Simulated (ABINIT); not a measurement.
# AgBr (F-43m): a self-consistent loop beyond G0W0, cycle by cycle, part 2 of 3

Aim: iterate the self-energy on AgBr (F-43m) and follow the gap from cycle to cycle.

ABINIT 10.8.3; LDA and many-body steps on it, plane waves. Known limits of the many-body steps: not at the basis limit; d shell near the gap, gap tends to lie low; no spin-orbit coupling; coarse k mesh.

So far. Step 5 (evGW0, cycle 1): Against G0W0 in ABINIT (4×4×4 mesh, 69 bands, screening to 106.1 eV, Godby-Needs plasmon pole), the gap moves by +0.313 eV. This first cycle still uses the starting levels; it takes the full correction, at all points of the mesh, and its linearised value is 2.060 eV. Step 6 (evGW0, cycle 2): Against the cycle before, the gap moves by −0.080 eV.

## 7. evGW0, cycle 3

Level of this step: evGW0 on LDA, plane waves, norm-conserving pseudopotentials (ABINIT).

run.abi

```
acell 3*1.0 Angstrom
rprim 
  -0.000000000000 3.119896340000 3.119896340000
  3.119896340000 -0.000000000000 3.119896340000
  3.119896340000 3.119896340000 -0.000000000000
ntypat 2
znucl 47 35
natom 2
typat 1 2
xred 
  0.000000000000 0.000000000000 0.000000000000
  0.750000000000 0.750000000000 0.750000000000
pp_dirpath "pseudos"
pseudos "Ag.upf, Br.upf"
ecut 39
ngkpt 4 4 4
nshiftk 1
shiftk 0 0 0
kptopt 1
chksymbreak 0
istwfk *1
occopt 1
irdwfk 1
optdriver 4
nband 69
gwcalctyp 10
ecutsigx 39
symsigma 1
nkptgw 8
kptgw 
  0.0000000000 0.0000000000 0.0000000000
  0.2500000000 0.0000000000 0.0000000000
  0.5000000000 0.0000000000 0.0000000000
  0.2500000000 0.2500000000 0.0000000000
  0.5000000000 0.2500000000 0.0000000000
  -0.2500000000 0.2500000000 0.0000000000
  0.5000000000 0.5000000000 0.0000000000
  -0.2500000000 0.5000000000 0.2500000000
bdgw 
  6 20
  6 20
  6 20
  6 20
  6 20
  6 20
  6 20
  6 20
ecuteps 3.9
irdscr 1
ppmodel 1
irdqps 1
indata_prefix "in"
outdata_prefix "out"
tmpdata_prefix "tmp"
```

Command:

```console
> OMP_NUM_THREADS=1 mpirun -n 8 abinit run.abi > log
```

The program printed:

```text
.Version 10.8.3 of ABINIT. v10.8.2 released Aug 2026.

 Symmetries : space group F-4 3 m (#216); Bravais cF (face-center cubic)
[... echo of the input left out ...]
== DATASET  1 ==================================================================
-   mpi_nproc: 8, omp_nthreads: 1 (-1 if OMP is not activated)

--- !DatasetInfo
iteration_state: {dtset: 1, }
dimensions: {natom: 2, nkpt: 8, mband: 69, nsppol: 1, nspinor: 1, nspden: 1, mpw: 4801, }
cutoff_energies: {ecut:  39.0, pawecutdg:  -1.0, }
[...]
.  kptgw no:  3; Maximum DeltaE = (   0.004   0.000) for band index: 14
[...]
.  kptgw no:  7; Maximum DeltaE = (   0.012   0.000) for band index: 15
.  kptgw no:  8; Maximum DeltaE = (   0.017   0.000) for band index: 15

== END DATASET(S) ==============================================================
================================================================================

 -outvars: echo values of variables after computation  --------
           etotal      0.0000000000E+00
            nband          69
             nkpt           8
          spgroup         216
 [... the other variables as echoed above ...]

 Calculation completed.
```

Run time: 49 s. Hardware: 8 MPI ranks of Arm Neoverse V1, shared host; peak memory 3 GiB; 6.5 min of CPU time.

This step gave:

```yaml
quasiparticle_gap_on_the_mesh: 2.295 eV
gap_of_the_density_functional_on_the_mesh: 0.7856 eV
k_of_the_valence_top: 0, 0, 0
k_of_the_conduction_bottom: 0, 0, 0
least_direct_quasiparticle_gap_on_the_computed_points: 2.295 eV
```

Against the cycle before, the gap moves by +0.002 eV.

## 8. Screening, 4×4×4 mesh, 69 bands, screening to 106.1 eV

This step: RPA screening on LDA, plane waves, norm-conserving pseudopotentials.

run.abi

```
acell 3*1.0 Angstrom
rprim 
  -0.000000000000 3.119896340000 3.119896340000
  3.119896340000 -0.000000000000 3.119896340000
  3.119896340000 3.119896340000 -0.000000000000
ntypat 2
znucl 47 35
natom 2
typat 1 2
xred 
  0.000000000000 0.000000000000 0.000000000000
  0.750000000000 0.750000000000 0.750000000000
pp_dirpath "pseudos"
pseudos "Ag.upf, Br.upf"
ecut 39
ngkpt 4 4 4
nshiftk 1
shiftk 0 0 0
kptopt 1
chksymbreak 0
istwfk *1
occopt 1
irdwfk 1
optdriver 3
nband 69
ecuteps 3.9
inclvkb 2
awtr 1
symchi 1
gwcalctyp 10
mbpt_sciss 1.737 eV
nqptdm 1
qptdm 
  0 0 0
indata_prefix "in"
outdata_prefix "out"
tmpdata_prefix "tmp"
```

The program printed:

```text
.Version 10.8.3 of ABINIT. v10.8.2 released Aug 2026.

 Symmetries : space group F-4 3 m (#216); Bravais cF (face-center cubic)
[... echo of the input left out ...]
== DATASET  1 ==================================================================
-   mpi_nproc: 8, omp_nthreads: 1 (-1 if OMP is not activated)

--- !DatasetInfo
iteration_state: {dtset: 1, }
dimensions: {natom: 2, nkpt: 8, mband: 69, nsppol: 1, nspinor: 1, nspden: 1, mpw: 4801, }
cutoff_energies: {ecut:  39.0, pawecutdg:  -1.0, }
electrons: {nelect:   2.60000000E+01, charge:   0.00000000E+00, occopt:   1.00000000E+00, tsmear:   1.00000000E-02, }

 SCREENING: Calculation of the susceptibility and dielectric matrices

 Based on a program developped by R.W. Godby, V. Olevano, G. Onida, and L. Reining.
 Incorporated in ABINIT by V. Olevano, G.-M. Rignanese, and M. Torrent.
.Using double precision arithmetic ; gwpc =  8

[... cell and pseudopotentials left out ...]
--------------------------------------------------------------------------------

 ==== K-mesh for the wavefunctions ====
 Number of points in the irreducible wedge :     8
[... list of points left out ...]
 Together with 24 symmetry operations and time-reversal symmetry
 yields    64 points in the full Brillouin Zone.

 ==== Q-mesh for the screening function ====
 Number of points in the irreducible wedge :     8
[... list of points left out ...]
 Together with 24 symmetry operations and time-reversal symmetry
 yields    64 points in the full Brillouin Zone.

 setmesh: FFT mesh size selected  =    32x   32x   32
          total number of points  =        32768

 vcoul_init : cutoff-mode = AUXILIARY_FUNCTION
 q-points for optical limit:   1
     1)      0.000010    0.000020    0.000030

 Dielectric matrix will be calculated only for some
 selected q points provided by the user through the input variables
 nqptdm and qptdm

- screening: taking advantage of time-reversal symmetry
- Maximum band index for partially occupied states nbvw = 13
- Remaining bands to be divided among processors   nbcw = 56
- Number of bands treated by each node ~7

 rdqps: reading QP wavefunctions of the previous step
        looking for file in_QPS
 file not found, 1st iteration initialized with KS eigenelements

 screening : performing a first self-consistency
 update of the energies in W by a scissor operator
 applying a scissor operator of [eV] :   1.737

 Number of electrons calculated from density =   26.0000; Expected =   26.0000
 average of density, n =  0.063435
 r_s =    1.5555
 omega_plasma =   24.2951 [eV]

 calculating chi0 at frequencies [eV] :
  1    0.000000E+00    0.000000E+00
  2    0.000000E+00    2.429510E+01

--------------------------------------------------------------------------------
  q-point number  1        q = ( 0.000000, 0.000000, 0.000000) [r.l.u.]
--------------------------------------------------------------------------------
[... chi0 elements left out ...]
 For q-point:  0.000010 0.000020 0.000030
  dielectric constant =   5.6545
  dielectric constant without local fields =   6.0491

  Average fulfillment of the sum rule on Im[epsilon] for q-point    1 :     52.24  [%]
[... wings left out ...]
== END DATASET(S) ==============================================================
================================================================================

 -outvars: echo values of variables after computation  --------
           etotal      0.0000000000E+00
            nband          69
             nkpt           8
          spgroup         216
 [... the other variables as echoed above ...]

 Calculation completed.
```

Wall time 4.2 s (8 MPI ranks); peak memory 1.1 GiB.

Numbers from this step:

```yaml
eps_infinity_with_local_fields_on_this_mesh_along_the_program_s_q_direction: 5.654
the_same_without_local_fields: 6.049
plasma_frequency: 24.30 eV
plane_waves_in_the_screening_matrix: 169
```

This screening uses the functional's bands under a rigid shift, the mean opening of the cycle before.

## 9. Screening, 4×4×4 mesh, 69 bands, screening to 106.1 eV

This step: RPA screening on LDA from quasiparticle energies, plane waves, norm-conserving pseudopotentials.

Edit run.abi of step 8 so:

```diff
@@ -29,7 +29,13 @@
 symchi 1
+irdqps 1
 gwcalctyp 10
-mbpt_sciss 1.737 eV
-nqptdm 1
+nqptdm 7
 qptdm 
-  0 0 0
+  0.2500000000 0.0000000000 0.0000000000
+  0.5000000000 0.0000000000 0.0000000000
+  0.2500000000 0.2500000000 0.0000000000
+  0.5000000000 0.2500000000 0.0000000000
+  -0.2500000000 0.2500000000 0.0000000000
+  0.5000000000 0.5000000000 0.0000000000
+  -0.2500000000 0.5000000000 0.2500000000
 indata_prefix "in"
```

mrgscr.stdin

```
2
merged
q0_SCR
out_SCR
1
```

Command:

```console
> OMP_NUM_THREADS=1 mpirun -n 8 abinit run.abi > log; mrgscr < mrgscr.stdin
```

The program printed:

```text
.Version 10.8.3 of ABINIT. v10.8.2 released Aug 2026.

 Symmetries : space group F-4 3 m (#216); Bravais cF (face-center cubic)
[... echo of the input left out ...]
== DATASET  1 ==================================================================
-   mpi_nproc: 8, omp_nthreads: 1 (-1 if OMP is not activated)

--- !DatasetInfo
iteration_state: {dtset: 1, }
dimensions: {natom: 2, nkpt: 8, mband: 69, nsppol: 1, nspinor: 1, nspden: 1, mpw: 4801, }
cutoff_energies: {ecut:  39.0, pawecutdg:  -1.0, }
[...]
q-point number  1        q = ( 0.250000, 0.000000, 0.000000) [r.l.u.]
--------------------------------------------------------------------------------
[... chi0 elements left out ...]
  Average fulfillment of the sum rule on Im[epsilon] for q-point    2 :     69.93  [%]

--------------------------------------------------------------------------------
  q-point number  2        q = ( 0.500000, 0.000000, 0.000000) [r.l.u.]
--------------------------------------------------------------------------------
[... chi0 elements left out ...]
  Average fulfillment of the sum rule on Im[epsilon] for q-point    3 :     61.63  [%]

 [... 5 further q-points ...]
```

Wall time 11 s (8 MPI ranks); peak memory 1.3 GiB.

This step gave:

```
plasma frequency                    : 24.30 eV
plane waves in the screening matrix : 169
```

This screening reads the quasiparticle levels of the cycle before.

## 10. evGW, cycle 1

This step: evGW on LDA, plane waves, norm-conserving pseudopotentials.

Edit run.abi of step 9 so:

```diff
@@ -23,12 +23,10 @@
 irdwfk 1
-optdriver 3
+optdriver 4
 nband 69
-ecuteps 3.9
-inclvkb 2
-awtr 1
-symchi 1
-irdqps 1
 gwcalctyp 10
-nqptdm 7
-qptdm 
+ecutsigx 39
+symsigma 1
+nkptgw 8
+kptgw 
+  0.0000000000 0.0000000000 0.0000000000
   0.2500000000 0.0000000000 0.0000000000
@@ -40,2 +38,15 @@
   -0.2500000000 0.5000000000 0.2500000000
+bdgw 
+  6 20
+  6 20
+  6 20
+  6 20
+  6 20
+  6 20
+  6 20
+  6 20
+ecuteps 3.9
+irdscr 1
+ppmodel 1
+irdqps 1
 indata_prefix "in"
```

Command:

```console
> OMP_NUM_THREADS=1 mpirun -n 8 abinit run.abi > log
```

The program printed:

```text
.Version 10.8.3 of ABINIT. v10.8.2 released Aug 2026.

 Symmetries : space group F-4 3 m (#216); Bravais cF (face-center cubic)
[... echo of the input left out ...]
== DATASET  1 ==================================================================
-   mpi_nproc: 8, omp_nthreads: 1 (-1 if OMP is not activated)

--- !DatasetInfo
iteration_state: {dtset: 1, }
dimensions: {natom: 2, nkpt: 8, mband: 69, nsppol: 1, nspinor: 1, nspden: 1, mpw: 4801, }
cutoff_energies: {ecut:  39.0, pawecutdg:  -1.0, }
[...]
.  kptgw no:  3; Maximum DeltaE = (  -0.252   0.000) for band index:  6
[...]
.  kptgw no:  7; Maximum DeltaE = (   0.196  -0.000) for band index: 15
.  kptgw no:  8; Maximum DeltaE = (  -0.246  -0.000) for band index: 13

== END DATASET(S) ==============================================================
================================================================================

 -outvars: echo values of variables after computation  --------
           etotal      0.0000000000E+00
            nband          69
             nkpt           8
          spgroup         216
 [... the other variables as echoed above ...]

 Calculation completed.
```

Run time: 49 s. Hardware: 8 MPI ranks; peak memory 3 GiB; 6.6 min of CPU time.

Numbers from this step:

- quasiparticle gap on the mesh: 2.758 eV
- gap of the density functional on the mesh: 0.7856 eV
- k of the valence top: 0, 0, 0
- k of the conduction bottom: 0, 0, 0
- least direct quasiparticle gap on the computed points: 2.758 eV

Against G0W0 in ABINIT (4×4×4 mesh, 69 bands, screening to 106.1 eV, Godby-Needs plasmon pole), the gap moves by +0.698 eV.

## 11. Screening, 4×4×4 mesh, 69 bands, screening to 106.1 eV

This step: RPA screening on LDA, plane waves, norm-conserving pseudopotentials.

run.abi

```
acell 3*1.0 Angstrom
rprim 
  -0.000000000000 3.119896340000 3.119896340000
  3.119896340000 -0.000000000000 3.119896340000
  3.119896340000 3.119896340000 -0.000000000000
ntypat 2
znucl 47 35
natom 2
typat 1 2
xred 
  0.000000000000 0.000000000000 0.000000000000
  0.750000000000 0.750000000000 0.750000000000
pp_dirpath "pseudos"
pseudos "Ag.upf, Br.upf"
ecut 39
ngkpt 4 4 4
nshiftk 1
shiftk 0 0 0
kptopt 1
chksymbreak 0
istwfk *1
occopt 1
irdwfk 1
optdriver 3
nband 69
ecuteps 3.9
inclvkb 2
awtr 1
symchi 1
gwcalctyp 10
mbpt_sciss 2.247 eV
nqptdm 1
qptdm 
  0 0 0
indata_prefix "in"
outdata_prefix "out"
tmpdata_prefix "tmp"
```

The program printed:

```text
.Version 10.8.3 of ABINIT. v10.8.2 released Aug 2026.

 Symmetries : space group F-4 3 m (#216); Bravais cF (face-center cubic)
[... echo of the input left out ...]
== DATASET  1 ==================================================================
-   mpi_nproc: 8, omp_nthreads: 1 (-1 if OMP is not activated)

--- !DatasetInfo
iteration_state: {dtset: 1, }
dimensions: {natom: 2, nkpt: 8, mband: 69, nsppol: 1, nspinor: 1, nspden: 1, mpw: 4801, }
cutoff_energies: {ecut:  39.0, pawecutdg:  -1.0, }
[...]
[... chi0 elements left out ...]
 For q-point:  0.000010 0.000020 0.000030
  dielectric constant =   5.1627
  dielectric constant without local fields =   5.5340

  Average fulfillment of the sum rule on Im[epsilon] for q-point    1 :     53.11  [%]
[... wings left out ...]
== END DATASET(S) ==============================================================
================================================================================

 -outvars: echo values of variables after computation  --------
           etotal      0.0000000000E+00
            nband          69
             nkpt           8
          spgroup         216
 [... the other variables as echoed above ...]

 Calculation completed.
```

Elapsed: 4 s, on 8 MPI ranks; peak memory 1.1 GiB.

Numbers from this step:

```yaml
eps_infinity_with_local_fields_on_this_mesh_along_the_program_s_q_direction: 5.163
the_same_without_local_fields: 5.534
plasma_frequency: 24.30 eV
plane_waves_in_the_screening_matrix: 169
```

This screening uses the functional's bands under a rigid shift, the mean opening of the cycle before.

## 12. Screening, 4×4×4 mesh, 69 bands, screening to 106.1 eV

This step: RPA screening on LDA from quasiparticle energies, plane waves, norm-conserving pseudopotentials.

Edit run.abi of step 11 so:

```diff
@@ -29,7 +29,13 @@
 symchi 1
+irdqps 1
 gwcalctyp 10
-mbpt_sciss 2.247 eV
-nqptdm 1
+nqptdm 7
 qptdm 
-  0 0 0
+  0.2500000000 0.0000000000 0.0000000000
+  0.5000000000 0.0000000000 0.0000000000
+  0.2500000000 0.2500000000 0.0000000000
+  0.5000000000 0.2500000000 0.0000000000
+  -0.2500000000 0.2500000000 0.0000000000
+  0.5000000000 0.5000000000 0.0000000000
+  -0.2500000000 0.5000000000 0.2500000000
 indata_prefix "in"
```

mrgscr.stdin is that of step 9.

Command:

```console
> OMP_NUM_THREADS=1 mpirun -n 8 abinit run.abi > log; mrgscr < mrgscr.stdin
```

The program printed:

```text
.Version 10.8.3 of ABINIT. v10.8.2 released Aug 2026.

 Symmetries : space group F-4 3 m (#216); Bravais cF (face-center cubic)
[... echo of the input left out ...]
== DATASET  1 ==================================================================
-   mpi_nproc: 8, omp_nthreads: 1 (-1 if OMP is not activated)

--- !DatasetInfo
iteration_state: {dtset: 1, }
dimensions: {natom: 2, nkpt: 8, mband: 69, nsppol: 1, nspinor: 1, nspden: 1, mpw: 4801, }
cutoff_energies: {ecut:  39.0, pawecutdg:  -1.0, }
[...]
q-point number  1        q = ( 0.250000, 0.000000, 0.000000) [r.l.u.]
--------------------------------------------------------------------------------
[... chi0 elements left out ...]
  Average fulfillment of the sum rule on Im[epsilon] for q-point    2 :     71.69  [%]

--------------------------------------------------------------------------------
  q-point number  2        q = ( 0.500000, 0.000000, 0.000000) [r.l.u.]
--------------------------------------------------------------------------------
[... chi0 elements left out ...]
  Average fulfillment of the sum rule on Im[epsilon] for q-point    3 :     62.79  [%]

 [... 5 further q-points ...]
```

Wall time 10 s (8 MPI ranks); peak memory 1.3 GiB.

Numbers from this step:

```yaml
plasma_frequency: 24.30 eV
plane_waves_in_the_screening_matrix: 169
```

This screening reads the quasiparticle levels of the cycle before.

## 13. evGW, cycle 2

This step: evGW on LDA, plane waves, norm-conserving pseudopotentials.

Edit run.abi of step 12 so:

```diff
@@ -23,12 +23,10 @@
 irdwfk 1
-optdriver 3
+optdriver 4
 nband 69
-ecuteps 3.9
-inclvkb 2
-awtr 1
-symchi 1
-irdqps 1
 gwcalctyp 10
-nqptdm 7
-qptdm 
+ecutsigx 39
+symsigma 1
+nkptgw 8
+kptgw 
+  0.0000000000 0.0000000000 0.0000000000
   0.2500000000 0.0000000000 0.0000000000
@@ -40,2 +38,15 @@
   -0.2500000000 0.5000000000 0.2500000000
+bdgw 
+  6 20
+  6 20
+  6 20
+  6 20
+  6 20
+  6 20
+  6 20
+  6 20
+ecuteps 3.9
+irdscr 1
+ppmodel 1
+irdqps 1
 indata_prefix "in"
```

Command:

```console
> OMP_NUM_THREADS=1 mpirun -n 8 abinit run.abi > log
```

The program printed:

```text
.Version 10.8.3 of ABINIT. v10.8.2 released Aug 2026.

 Symmetries : space group F-4 3 m (#216); Bravais cF (face-center cubic)
[... echo of the input left out ...]
== DATASET  1 ==================================================================
-   mpi_nproc: 8, omp_nthreads: 1 (-1 if OMP is not activated)

--- !DatasetInfo
iteration_state: {dtset: 1, }
dimensions: {natom: 2, nkpt: 8, mband: 69, nsppol: 1, nspinor: 1, nspden: 1, mpw: 4801, }
cutoff_energies: {ecut:  39.0, pawecutdg:  -1.0, }
[...]
.  kptgw no:  3; Maximum DeltaE = (  -0.038  -0.000) for band index:  6
[...]
.  kptgw no:  7; Maximum DeltaE = (   0.039  -0.000) for band index:  4
.  kptgw no:  8; Maximum DeltaE = (  -0.004   0.004) for band index:  5

== END DATASET(S) ==============================================================
================================================================================

 -outvars: echo values of variables after computation  --------
           etotal      0.0000000000E+00
            nband          69
             nkpt           8
          spgroup         216
 [... the other variables as echoed above ...]

 Calculation completed.
```

It took 49 s on 8 MPI ranks; peak memory 3 GiB; 6.6 min of CPU time.

Numbers from this step:

```yaml
quasiparticle_gap_on_the_mesh: 2.850 eV
gap_of_the_density_functional_on_the_mesh: 0.7856 eV
k_of_the_valence_top: 0, 0, 0
k_of_the_conduction_bottom: 0, 0, 0
least_direct_quasiparticle_gap_on_the_computed_points: 2.850 eV
```

Against the cycle before, the gap moves by +0.092 eV.

## 14. Screening, 4×4×4 mesh, 69 bands, screening to 106.1 eV

This step: RPA screening on LDA, plane waves, norm-conserving pseudopotentials.

run.abi

```
acell 3*1.0 Angstrom
rprim 
  -0.000000000000 3.119896340000 3.119896340000
  3.119896340000 -0.000000000000 3.119896340000
  3.119896340000 3.119896340000 -0.000000000000
ntypat 2
znucl 47 35
natom 2
typat 1 2
xred 
  0.000000000000 0.000000000000 0.000000000000
  0.750000000000 0.750000000000 0.750000000000
pp_dirpath "pseudos"
pseudos "Ag.upf, Br.upf"
ecut 39
ngkpt 4 4 4
nshiftk 1
shiftk 0 0 0
kptopt 1
chksymbreak 0
istwfk *1
occopt 1
irdwfk 1
optdriver 3
nband 69
ecuteps 3.9
inclvkb 2
awtr 1
symchi 1
gwcalctyp 10
mbpt_sciss 2.348 eV
nqptdm 1
qptdm 
  0 0 0
indata_prefix "in"
outdata_prefix "out"
tmpdata_prefix "tmp"
```

The program printed:

```text
.Version 10.8.3 of ABINIT. v10.8.2 released Aug 2026.

 Symmetries : space group F-4 3 m (#216); Bravais cF (face-center cubic)
[... echo of the input left out ...]
== DATASET  1 ==================================================================
-   mpi_nproc: 8, omp_nthreads: 1 (-1 if OMP is not activated)

--- !DatasetInfo
iteration_state: {dtset: 1, }
dimensions: {natom: 2, nkpt: 8, mband: 69, nsppol: 1, nspinor: 1, nspden: 1, mpw: 4801, }
cutoff_energies: {ecut:  39.0, pawecutdg:  -1.0, }
[...]
[... chi0 elements left out ...]
 For q-point:  0.000010 0.000020 0.000030
  dielectric constant =   5.0808
  dielectric constant without local fields =   5.4478

  Average fulfillment of the sum rule on Im[epsilon] for q-point    1 :     53.28  [%]
[... wings left out ...]
== END DATASET(S) ==============================================================
================================================================================

 -outvars: echo values of variables after computation  --------
           etotal      0.0000000000E+00
            nband          69
             nkpt           8
          spgroup         216
 [... the other variables as echoed above ...]

 Calculation completed.
```

Elapsed: 4.2 s, on 8 MPI ranks; peak memory 1.1 GiB.

Numbers from this step:

```
ε∞ with local fields, on this mesh, along the program's q direction : 5.081
the same without local fields                                       : 5.448
plasma frequency                                                    : 24.30 eV
plane waves in the screening matrix                                 : 169
```

This screening uses the functional's bands under a rigid shift, the mean opening of the cycle before.

(Part 2 of 3 ends here.)

[Paths, hosts, dates, memory and timing lines, banners, echoed tables and standing remarks are left out of the program output.]

[Logs are printed without paths, hosts, clocks, repeated set-up lines and the standing remarks that a program may print on its own settings, such as how far it seeks lower states.]

[Runs of the session that timed out or met a known fault of the program may be left out.]

[Hosts, paths, dates, database ids (printed as entryN), source tags and the programs' standing remarks are cut or masked in the printed files.]

[G0W0 gaps are taken among the corrected bands and points alone; a level outside them can change the order at an edge.]

[Where the unnamed code stands beside ABINIT at settings called matched, ABINIT's density can come from a denser mesh and the files from another edition; pairs whose starting gaps differed by over 0.03 eV were left out, so agreement reads better than it is.]
